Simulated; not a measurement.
# Polarisability and absorbance of two-dimensional AuI (model structure), part 2 of 2

Aim: how much light one layer of AuI (model structure) absorbs, and at which energies. The cell was made here by substitution or stacking, whether or not such a phase is known.

DFT, PBE, plane-wave PAW, default files, scalar-relativistic, independent-particle optical response without local fields.

So far: The structure; Relaxation.

### 3. Ground state and bands

The self-consistent density comes first; it also tells whether there is a gap, which decides the occupations and the need for a Drude term.

This step: DFT, PBE, plane-wave PAW, default files, scalar-relativistic, ground state.

The cell differs from the one that the last finished run ended in (c 30.795 → 19.110 Å).

input.yaml

```yaml
crystal:
  lattice:
    - [4.2176912722, 0.0, 0.0]
    - [0.0, 4.2176912722, 0.0]
    - [0.0, 0.0, 19.11]
  atoms:
    - { symbol: Au, position: [0.5, 0.0, 0.5] }
    - { symbol: Au, position: [0.0, 0.5, 0.5] }
    - { symbol: I, position: [0.0, 0.0, 0.3924541474] }
    - { symbol: I, position: [0.5, 0.5, 0.6075458526] }
kpoints:
  mp_grid: { grid: [6, 6, 1] }
  band_path:
    path: [[0.5, 0.5, 0.0], [0.0, 0.0, 0.0], [0.0, 0.5, 0.0], [0.5, 0.5, 0.0]]
    npoints: 20
scf:
  occupations: { method: fermi_dirac, width: 0.05 }
  n_extra_bands: 8
hamiltonian:
  xc: pbe
  pseudopotentials: { kind: paw }
output:
  forces: true
  stress: true
  populations: true
  write_bands: true
  write_density: true
  write_potential: true
  elf: true
  volumetric_format: npy
```

The run is started by

```console
$ dft run input.yaml --threads 4 --pin off --max-ram 8192MiB --backend cpu --events-out ev --progress --plain --runs-dir out
```

Numbers of over 12 decimals in the logs are rounded to 6 here.

The program printed:

```text
[...]
Crystal: 4 atoms, lattice volume = 339.946 Å³
Basis set: ecut = 420 eV, 6563 PW (Γ), exchange–correlation on 60×60×256 points (8 copies of the dense FFT grid, shifted against one another)
Bands: 44, of which v1, the nominal top of the filled ones, is band 36 counted from 1 (35 counted from 0)
Symmetry: 16 space group operations
[...]
k-points: 10 of 36
[...]
SCF iter   1: F=—  HF=-41324.078438 eV  |F-HF|=—  |Δ(HF+E_count)|=         —  Δρ=1.52e-3  dr2=3.27e-2  ethr=1.77e-3  ⟨swp⟩=11.9  Hψ=2249  notcnv=0  defer=7
[...]
SCF iter   7: F=-41324.076174 eV  HF=-41324.076174 eV  |F-HF|=5.21e-9  |Δ(HF+E_count)|=   9.96e-8  Δρ=2.22e-6  dr2=1.22e-8  ethr=1.39e-10  ⟨swp⟩=19.2  Hψ=3629  notcnv=0
SCF 1 converged in 7 iterations: F = -41324.076174 eV  dr2 = 1.22e-8
[...]
NSCF: frozen V_eff on 61 k-points
WARN: The output density's exchange-correlation potential varies sharply where the density is thin. Do not read a vacuum level from v_tot or v_xc, or from such a field of the output density. On a cell that repeats whose density bears no net charge and no dipole along the vacuum's axis use v_es (v_loc + v_h of the components); under efield.dipole_correction with no amplitude use v_es + v_field, which holds any externa [...]
SCF converged after 7 iterations
Free energy (F): -41324.076174 eV
[...]
Internal energy: -41324.076167 eV  (E = F + TS)
E sigma→0 (E₀):  -41324.076170 eV
Entropy (-TS):   -0.000007 eV (-0.002 meV/atom)
Fermi energy:    0.431758 eV
[...]
--- Forces (eV/Å), atoms counted from 1 ---
  atom   1  Au     0.00000000     0.00000000     0.00000000
  atom   2  Au     0.00000000     0.00000000    -0.00000000
  atom   3  I      0.00000000     0.00000000     0.00552983
  atom   4  I      0.00000000     0.00000000    -0.00552983
  max |Σ_I F_I| component: 8.33e-17 eV/Å
--- Stress (GPa, compression-positive) ---
       -0.017608       0.000000       0.000000
        0.000000      -0.017608       0.000000
        0.000000       0.000000      -0.010824
  P = ⅓ Tr σ = -0.0153 GPa (-0.153 kbar)
--- Band table (eV; the first three rows and the last of 10) ---
  k-point 0: bands = [... 32 lower, -1.2335, -0.9584, -0.1181, -0.1181, 0.8884, 3.8941, 3.9650, 4.7719, ... 4 higher]
  k-point 1: bands = [... 32 lower, -1.2442, -0.7842, -0.5597, -0.1276, 1.2386, 2.8635, 4.5869, 4.9514, ... 4 higher]
  k-point 2: bands = [... 32 lower, -1.0615, -0.9815, -0.5506, -0.1825, 1.5766, 1.7771, 5.3007, 5.3273, ... 4 higher]
  k-point 9: bands = [... 32 lower, -1.9215, -1.9215, -0.8117, -0.8117, 2.5587, 2.5587, 3.5839, 3.5839, ... 4 higher]
--- Löwdin populations: 4 sites ---
  site symbol       q [e]
     0     Au     18.6470
     1     Au     18.6470
     2      I     17.1844
     3      I     17.1844
  spilling = 0.004683 (of n_electrons = 72.000000)
```

It took 6.2 s on 4 threads of Intel Xeon Platinum 8488C (Sapphire Rapids), shared host; peak memory 1 GiB.

Read-outs, printed or worked out from the files:

```
free energy                  : -41324.0762 eV
Fermi energy                 : 0.4318 eV
gap by band count            : 1.006 eV
electrons                    : 72
symmetry operations          : 16
gap on the path              : 1.006 eV
least direct gap on the path : 1.006 eV
```

There is a gap, 1.01 eV on the path, so no carriers' term is needed. The cell is left with forces up to 0.01 eV/Å after its relaxation.

Electronic bands along the path, in eV, zero at the Fermi level; v1 is the highest filled band, c1 the lowest empty one:

```tsv
point	v4	v3	v2	v1	c1	c2	c3	c4
M	-2.35	-2.35	-1.24	-1.24	2.13	2.13	3.15	3.15
halfway	-1.54	-1.42	-1.22	-1.06	1.50	2.36	3.39	4.89
Γ	-1.67	-1.39	-0.55	-0.55	0.46	3.46	3.53	4.34
halfway	-1.57	-1.25	-1.10	-0.58	1.01	1.78	4.59	4.71
X	-1.50	-1.50	-0.76	-0.76	1.16	1.16	5.09	5.09
halfway	-1.95	-1.95	-1.09	-1.09	1.70	1.70	4.29	4.29
M	-2.35	-2.35	-1.24	-1.24	2.13	2.13	3.15	3.15
```

ELF in the ca plane at fractional y = 0.000, with atoms of Au and I within 0.2 Å of it. It is the smooth field of the valence electrons, not physical close to the nuclei.

Ten even steps from '0' (0.00) to '9' (0.76), each cell a mean:
```
00000000000002589853366421000000000000000000
00000000000002589986776322211000000000000000
00000000000001369999874234432100000000000000
00000000000000135788633466642100000000000000
00000000000000000122224688753100000000000000
00000000000000000000124689753100000000000000
00000000000000012455323577753100000000000000
00000000000000257999853355532100000000000000
00000000000001479988875223321000000000000000
00000000000002589864566421110000000000000000
00000000000002589835356521000000000000000000
```
Atoms in or near the plane, at fractional coordinates: Au at (0.50, 0.50), I at (0.39, 0.00).

Valence density in the ca plane at fractional y = 0.000, with atoms of Au and I within 0.2 Å of it. It is the smooth field of the valence electrons, not physical close to the nuclei.

Ten steps, logarithmic in the rise over the least value, from '0' (0 e/Å³) to '9' (17 e/Å³), each cell a mean:
```
00000000000000012479853110000000000000000000
00000000000000001346532111100000000000000000
00000000000000001123322233210000000000000000
00000000000000000011112467531000000000000000
00000000000000000000013689752100000000000000
00000000000000000000013799852100000000000000
00000000000000000001113578742000000000000000
00000000000000000122222345421000000000000000
00000000000000001234332122110000000000000000
00000000000000012368742111000000000000000000
00000000000000012489963110000000000000000000
```
Atoms in or near the plane, at fractional coordinates: Au at (0.50, 0.50), I at (0.39, 0.00).

### 4. Spectrum

With the density converged, the vertical transitions are summed over the zone.

This step: DFT, PBE, plane-wave PAW, default files, scalar-relativistic, independent-particle optical response without local fields.

input.yaml, the sections that differ from step 3:

```yaml
kpoints:
  mp_grid: { grid: [6, 6, 1] }
scf:
  occupations: { method: fixed }
output:
  optics:
    e_range: [0, 12]
    de: 0.05
    sigma: 0.05
    nscf_kmesh: { grid: [12, 12, 1] }
    bands: { spectra_wanted_up_to: 12 }
# crystal, hamiltonian: as in step 3
```

The program printed:

```text
[...]
Crystal: 4 atoms, lattice volume = 339.946 Å³
Basis set: ecut = 420 eV, 6563 PW (Γ)
Bands: 44, of which v1, the nominal top of the filled ones, is band 36 counted from 1 (35 counted from 0)
Symmetry: 16 space group operations
[...]
k-points: 10 of 36
[...]
SCF iter   1: F=—  HF=-41324.078209 eV  |F-HF|=—  |Δ(HF+E_count)|=         —  Δρ=1.53e-3  dr2=3.31e-2  ethr=1.77e-3  ⟨swp⟩=5.4  Hψ=1546  notcnv=0  defer=59
[...]
SCF iter  10: F=-41324.076163 eV  HF=-41324.076163 eV  |F-HF|=8.00e-11  |Δ(HF+E_count)|=  6.55e-11  Δρ=2.74e-8  dr2=2.72e-12  ethr=1.00e-12  ⟨swp⟩=18.1  Hψ=2425  notcnv=0
SCF 1 converged in 10 iterations: F = -41324.076163 eV  dr2 = 2.72e-12
[...]
output.optics: what the bands over the 86 summed would add to eps1, eps2 and the energy-loss function is held between a lower and an upper bound (11 Lanczos steps). eps1, eps2 and their loss function (loss_summed_bands) are given on every row as the summed bands alone make them. Along an axis, on a row where the two bounds hold the loss function to about 1 % of the greater of itself and 0.5 % of |1/eps|, its cell (loss_completed) is given, with the completed eps1 and eps2 that it is formed of (a cell that is left empty reads nan in the table and null in the record). The two bounds hold it so along every axis on all 241 rows up to 12.000 eV. [rest of the remark cut]
SCF converged after 10 iterations
Free energy (F): -41324.076163 eV
[...]
Internal energy: -41324.076163 eV  (E = F + TS)
E sigma→0 (E₀):  -41324.076163 eV
Fermi energy:    -0.118079 eV
[...]
--- Band table (eV; the first three rows and the last of 10) ---
  k-point 0: bands = [... 32 lower, -1.2334, -0.9584, -0.1181, -0.1181, 0.8884, 3.8942, 3.9653, 4.7716, ... 4 higher]
  k-point 1: bands = [... 32 lower, -1.2441, -0.7842, -0.5597, -0.1276, 1.2386, 2.8636, 4.5875, 4.9513, ... 4 higher]
  k-point 2: bands = [... 32 lower, -1.0615, -0.9815, -0.5506, -0.1825, 1.5767, 1.7771, 5.3007, 5.3277, ... 4 higher]
  k-point 9: bands = [... 32 lower, -1.9214, -1.9214, -0.8117, -0.8117, 2.5588, 2.5588, 3.5840, 3.5840, ... 4 higher]
```

The job ended after 40 s (4 threads; peak memory 1.8 GiB; 2.5 min of CPU time).

Read-outs, printed or worked out from the files:

| Property | Result |
| --- | --- |
| static polarisability along x | 4.111 Å |
| onset (0.5 % absorbance, or the direct gap if higher) | 1.007 eV |
| strongest absorbance peak | 5.811 eV |
| peak absorbance | 25.64 % |
| least direct gap on the mesh | 1.007 eV |
| bands summed | 86 |
| spectra valid up to | 17.09 eV |
| program's estimate of the k-sum error in Im epsilon | 0.06 % |
| electrons in the f-sum | 28.67 |

The absorbance of the free sheet, E ∥ x or y has structure finer than the step of the table below, so its rows give means over 0.25 eV, whole bins alone (the curve runs from 0 to 12 eV). Peaks (eV: height): 3.750: 7.83, 4.450: 14.1, 5.800: 25.6.

Absorbance of the free sheet, E ∥ x or y against photon energy; means over each step:

```tsv
photon energy (eV)	absorbance of the free sheet, E ∥ x or y (%)
0.75	1.0e-4
1.00	0.763
1.25	1.51
1.50	1.58
1.75	2.12
2.00	2.23
2.25	0.838
2.50	0.416
2.75	2.05
3.00	2.69
3.25	3.58
3.50	5.06
3.75	6.68
4.00	5.29
4.25	7.89
4.50	12.2
4.75	10.3
5.00	13.2
5.25	13.5
5.50	14.8
5.75	22.6
6.00	21.2
6.25	17.4
6.50	17.5
6.75	17.0
7.00	12.5
7.25	10.2
7.50	8.93
7.75	8.85
8.00	7.22
8.25	6.60
8.50	6.89
8.75	6.94
9.00	7.71
9.25	6.67
9.50	6.89
9.75	7.38
10.00	7.36
10.25	7.67
10.50	7.56
10.75	7.15
11.00	6.91
11.25	7.53
11.50	6.69
11.75	6.83
```

The Im polarisability per area, E ∥ x or y has structure finer than the step of the table below, so its rows give means over 0.25 eV, whole bins alone (the curve runs from 0 to 12 eV). Peaks (eV: height): 1.900: 2.50, 3.750: 3.57, 4.450: 5.84, 5.800: 9.61.

Im polarisability per area, E ∥ x or y against photon energy; means over each step:

```tsv
photon energy (eV)	Im polarisability per area, E ∥ x or y (Å)
0.75	1.8e-4
1.00	1.14
1.25	1.94
1.50	1.68
1.75	1.93
2.00	1.81
2.25	0.598
2.50	0.262
2.75	1.19
3.00	1.45
3.25	1.80
3.50	2.39
3.75	3.01
4.00	2.20
4.25	3.19
4.50	4.90
4.75	3.82
5.00	4.84
5.25	4.72
5.50	5.02
5.75	8.22
6.00	7.25
6.25	5.37
6.50	5.19
6.75	4.83
7.00	3.25
7.25	2.49
7.50	2.06
7.75	1.98
8.00	1.53
8.25	1.35
8.50	1.37
8.75	1.34
9.00	1.46
9.25	1.22
9.50	1.23
9.75	1.29
10.00	1.25
10.25	1.28
10.50	1.23
10.75	1.13
11.00	1.06
11.25	1.14
11.50	0.980
11.75	0.983
```

Re polarisability per area, E ∥ x or y against photon energy:

```tsv
photon energy (eV)	Re polarisability per area, E ∥ x or y (Å)
0.00	4.11
0.25	4.15
0.50	4.29
0.75	4.64
1.00	6.38
1.25	4.11
1.50	3.83
1.75	3.81
2.00	2.34
2.25	2.82
2.50	3.75
2.75	4.32
3.00	4.33
3.25	4.54
3.50	4.64
3.75	3.77
4.00	4.38
4.25	4.58
4.50	3.10
4.75	3.50
5.00	3.81
5.25	3.04
5.50	3.25
5.75	3.94
6.00	-2.11
6.25	-1.03
6.50	-1.28
6.75	-2.50
7.00	-2.58
7.25	-2.29
7.50	-1.75
7.75	-1.72
8.00	-1.37
8.25	-1.13
8.50	-0.990
8.75	-0.724
9.00	-0.857
9.25	-0.893
9.50	-0.566
9.75	-0.646
10.00	-0.631
10.25	-0.465
10.50	-0.660
10.75	-0.708
11.00	-0.556
11.25	-0.723
11.50	-0.571
11.75	-0.671
12.00	-0.724
```

### 5. Static response with local fields

A static field by perturbation theory: the induced potential is included, and the Born charges come with it.

This step: DFT, PBE, plane-wave PAW, default files, scalar-relativistic, static field response by perturbation theory with local fields.

input.yaml, the sections that differ from step 4:

```yaml
crystal:
  lattice:
    - [4.2176912722, 0.0, 0.0]
    - [0.0, 4.2176912722, 0.0]
    - [0.0, 0.0, 19.11]
  atoms:
    - { symbol: Au, position: [0.5, 0.0, 0.5] }
    - { symbol: Au, position: [0.0, 0.5, 0.5] }
    - { symbol: I, position: [0.0, 0.0, 0.3924541474] }
    - { symbol: I, position: [0.5, 0.5, 0.6075458526] }
  periodic: [true, true, false]
dielectric: {}
# kpoints, scf, hamiltonian: as in step 4
# output: removed
```

The program printed:

```text
[...]
Warning: crystal.symmetry: narrowed to the stabiliser of the run's FFT grids — unitary ops 16 → 8. A dielectric: run reduces its k-points by its symmetry operations and, unless it solves one direction alone, fills in the field directions that it does not solve by them, which is exact only for operations that map its FFT grids onto themselves: under any other, a row that it fills in would bear another direction's share of the grids' error, or an atom's Born charges a like atom's. Excluded: 8 operations. The run can therefore solve more perturbations, solve them on more k-points, or both, and cost more. [rest of the remark cut]
[...]
Crystal: 4 atoms, lattice volume = 569.616 Å³
Basis set: ecut = 420 eV, 10991 PW (Γ), exchange–correlation on 60×60×432 points (8 copies of the dense FFT grid, shifted against one another)
Bands: 44, of which v1, the nominal top of the filled ones, is band 36 counted from 1 (35 counted from 0)
Symmetry: 16 space group operations
k-points: 16 of 36 (irreducible under 2 space group operations, time reversal used)
[...]
SCF iter   1: F=—  HF=-41324.074089 eV  |F-HF|=—  |Δ(HF+E_count)|=         —  Δρ=1.17e-3  dr2=2.83e-2  ethr=1.77e-3  ⟨swp⟩=7.9  Hψ=3394  notcnv=0  defer=92
[...]
SCF iter   9: F=-41324.076180 eV  HF=-41324.076180 eV  |F-HF|=2.91e-11  |Δ(HF+E_count)|=   5.81e-9  Δρ=8.95e-8  dr2=5.60e-11  ethr=1.00e-12  ⟨swp⟩=29.0  Hψ=5434  notcnv=0
SCF 1 converged in 9 iterations: F = -41324.076180 eV  dr2 = 5.60e-11
[...]
DFPT response loops at Γ: preconditioner auto → none (the input reference at scf.mixing.eps_inf says where Resta's filter doesn't serve); β = 0.50; Broyden in place of MSR1
── the response to a field inside a basis, on 12×12×1 k-points: an SCF that follows is theirs, and a resumed run solves both again ──
Bands: 37, of which v1, the nominal top of the filled ones, is band 36 counted from 1 (35 counted from 0)
k-points: 21 of 144 (irreducible under 8 space group operations)
[...]
Eigensolver: Dense (21 Hₖ)
SCF iter   1: F=—  HF=-41324.027262 eV  |F-HF|=—  |Δ(HF+E_count)|=         —  Δρ=9.34e-5  dr2=2.25e-5  ethr=1.00e-1
[...]
SCF iter   4: F=-41324.027272 eV  HF=-41324.027272 eV  |F-HF|=2.01e-7  |Δ(HF+E_count)|=   1.94e-7  Δρ=2.63e-6  dr2=8.72e-8  ethr=7.34e-10
SCF 1 converged in 4 iterations: F = -41324.027272 eV  dr2 = 8.72e-8
[...]
SCF converged after 9 iterations
Free energy (F): -41324.076180 eV
[...]
Internal energy: -41324.076180 eV  (E = F + TS)
E sigma→0 (E₀):  -41324.076180 eV
Fermi energy:    -5.253918 eV
[...]
--- Band table (eV; the first three rows and the last of 16) ---
  k-point 0: bands = [... 32 lower, -6.3693, -6.0942, -5.2539, -5.2539, -4.2474, -1.2417 (-1.2417°), -1.1750 (-1.1751°), -0.2895 (-0.2988°), ... 4 higher]
  k-point 1: bands = [... 32 lower, -6.3800, -5.9200, -5.6955, -5.2635, -3.8972, -2.2723, -0.5596 (-0.5599°), -0.1204 (-0.1266°), ... 4 higher]
  k-point 2: bands = [... 32 lower, -6.1974, -6.1173, -5.6864, -5.3183, -3.5592, -3.3588, 0.1649 (0.1649°), 0.2135 (0.2128°), ... 4 higher]
  k-point 15: bands = [... 32 lower, -7.0573, -7.0573, -5.9475, -5.9475, -2.5771, -2.5771, -1.5519, -1.5519, ... 4 higher]
  ° read free of the cell's end (the report's vacuum.weakly_bound_levels)
--- Dielectric response (ions clamped): 3 representative field directions + reference, inside a basis on a mesh of 144 k-points (Σ response iterations 18) ---
  ε∞ (high-frequency dielectric tensor):
        2.481850     0.000000     0.000000
        0.000000     2.481850     0.000000
        0.000000     0.000000     1.193295
  α∞ (the layer's polarisability for a field applied outside it; Å, Gaussian; ε∞ is over the cell's 32.021 Å):
        3.775954     0.000000     0.000000
        0.000000     3.775954     0.000000
        0.000000     0.000000     0.492543
  Born effective charges Z* (e; rows j = field, columns β = displacement):
    site 0:
         1.58972    0.00000    0.00000
        -0.00000    1.58972    0.00000
         0.00000   -0.00000    0.19325
    site 1:
         1.58972    0.00000   -0.00000
        -0.00000    1.58972   -0.00000
        -0.00000    0.00000    0.19325
    site 2:
        -1.58972   -0.00000    0.00000
         0.00000   -1.58972    0.00000
         0.00000    0.00000   -0.19325
    site 3:
        -1.58972   -0.00000   -0.00000
         0.00000   -1.58972    0.00000
        -0.00000   -0.00000   -0.19325
  Z* charge neutrality: 3.504e-3 e pre-enforcement
  solved inside a basis spanned on kpoints, on 12×12×1 k-points, its susceptibility summed on 14×14×2: ε∞ is read to err by 1.0e-2, Z* by 2.2e-2 e (field_mesh: kpoints solves on kpoints); Z* is corrected for what the basis lacks
```

Run time: 78 s. Hardware: 4 threads; peak memory 2.6 GiB.

Read-outs, printed or worked out from the files:

```
static polarisability along x : 3.776 Å
```

Polarisability per area with local fields (Å):

```
3.78 0.00 0.00
0.00 3.78 0.00
0.00 0.00 0.49
```

Diagonal elements. Born, by row:

```tsv
atom	Z*xx (e)	Z*yy (e)	Z*zz (e)
Au1	1.59	1.59	0.193
Au2	1.59	1.59	0.193
I3	-1.59	-1.59	-0.193
I4	-1.59	-1.59	-0.193
```

The principal values of the polarisability per area with local fields are 0.49, 3.78 and 3.78 Å.

### 6. Results

| Item | Value |
| --- | --- |
| gap on the path | 1.01 eV |
| least direct gap on the path | 1.01 eV |
| static polarisability along x | 4.11 Å |
| onset (0.5 % absorbance, or the direct gap if higher) | 1.01 eV |
| strongest absorbance peak | 5.81 eV |
| peak absorbance | 25.6 % |
| static polarisability along x (static response with local fields) | 3.78 Å |

**Reading.** At this level (PBE, independent particles) the AuI sheet has a static in-plane polarisability of 4.11 Å (3.78 Å with local fields) and absorbs 0.8 % of green light at normal incidence. The gap on the path is direct, 1.01 eV. In the base run the highest peak of the absorbance is 25.6 % of normally incident light, at 5.81 eV (E ∥ x, up to 12 eV). With local fields and the functional's kernel the static response is 3.78 against 4.11 for independent particles (-8 %). In the base spectrum excitons and phonon-assisted transitions are missing, and so are local fields; PBE gaps are as a rule too small, which pulls the onset down and the polarisability up. In the base run ε includes the program's bounded estimate of what the bands above those summed add. Spin-orbit coupling is left out although heavy atoms are present. In the base run the cell is 19.1 Å high, and the in-plane polarisability is (ε − 1) times that height over 4π; a run in another cell uses its own height.

[Logs are printed without paths, hosts, clocks, repeated set-up lines and the standing remarks that a program may print on its own settings, such as how far it seeks lower states.]

[Hosts, paths, dates, database ids (printed as entryN), source tags and the programs' standing remarks are cut or masked in the printed files.]
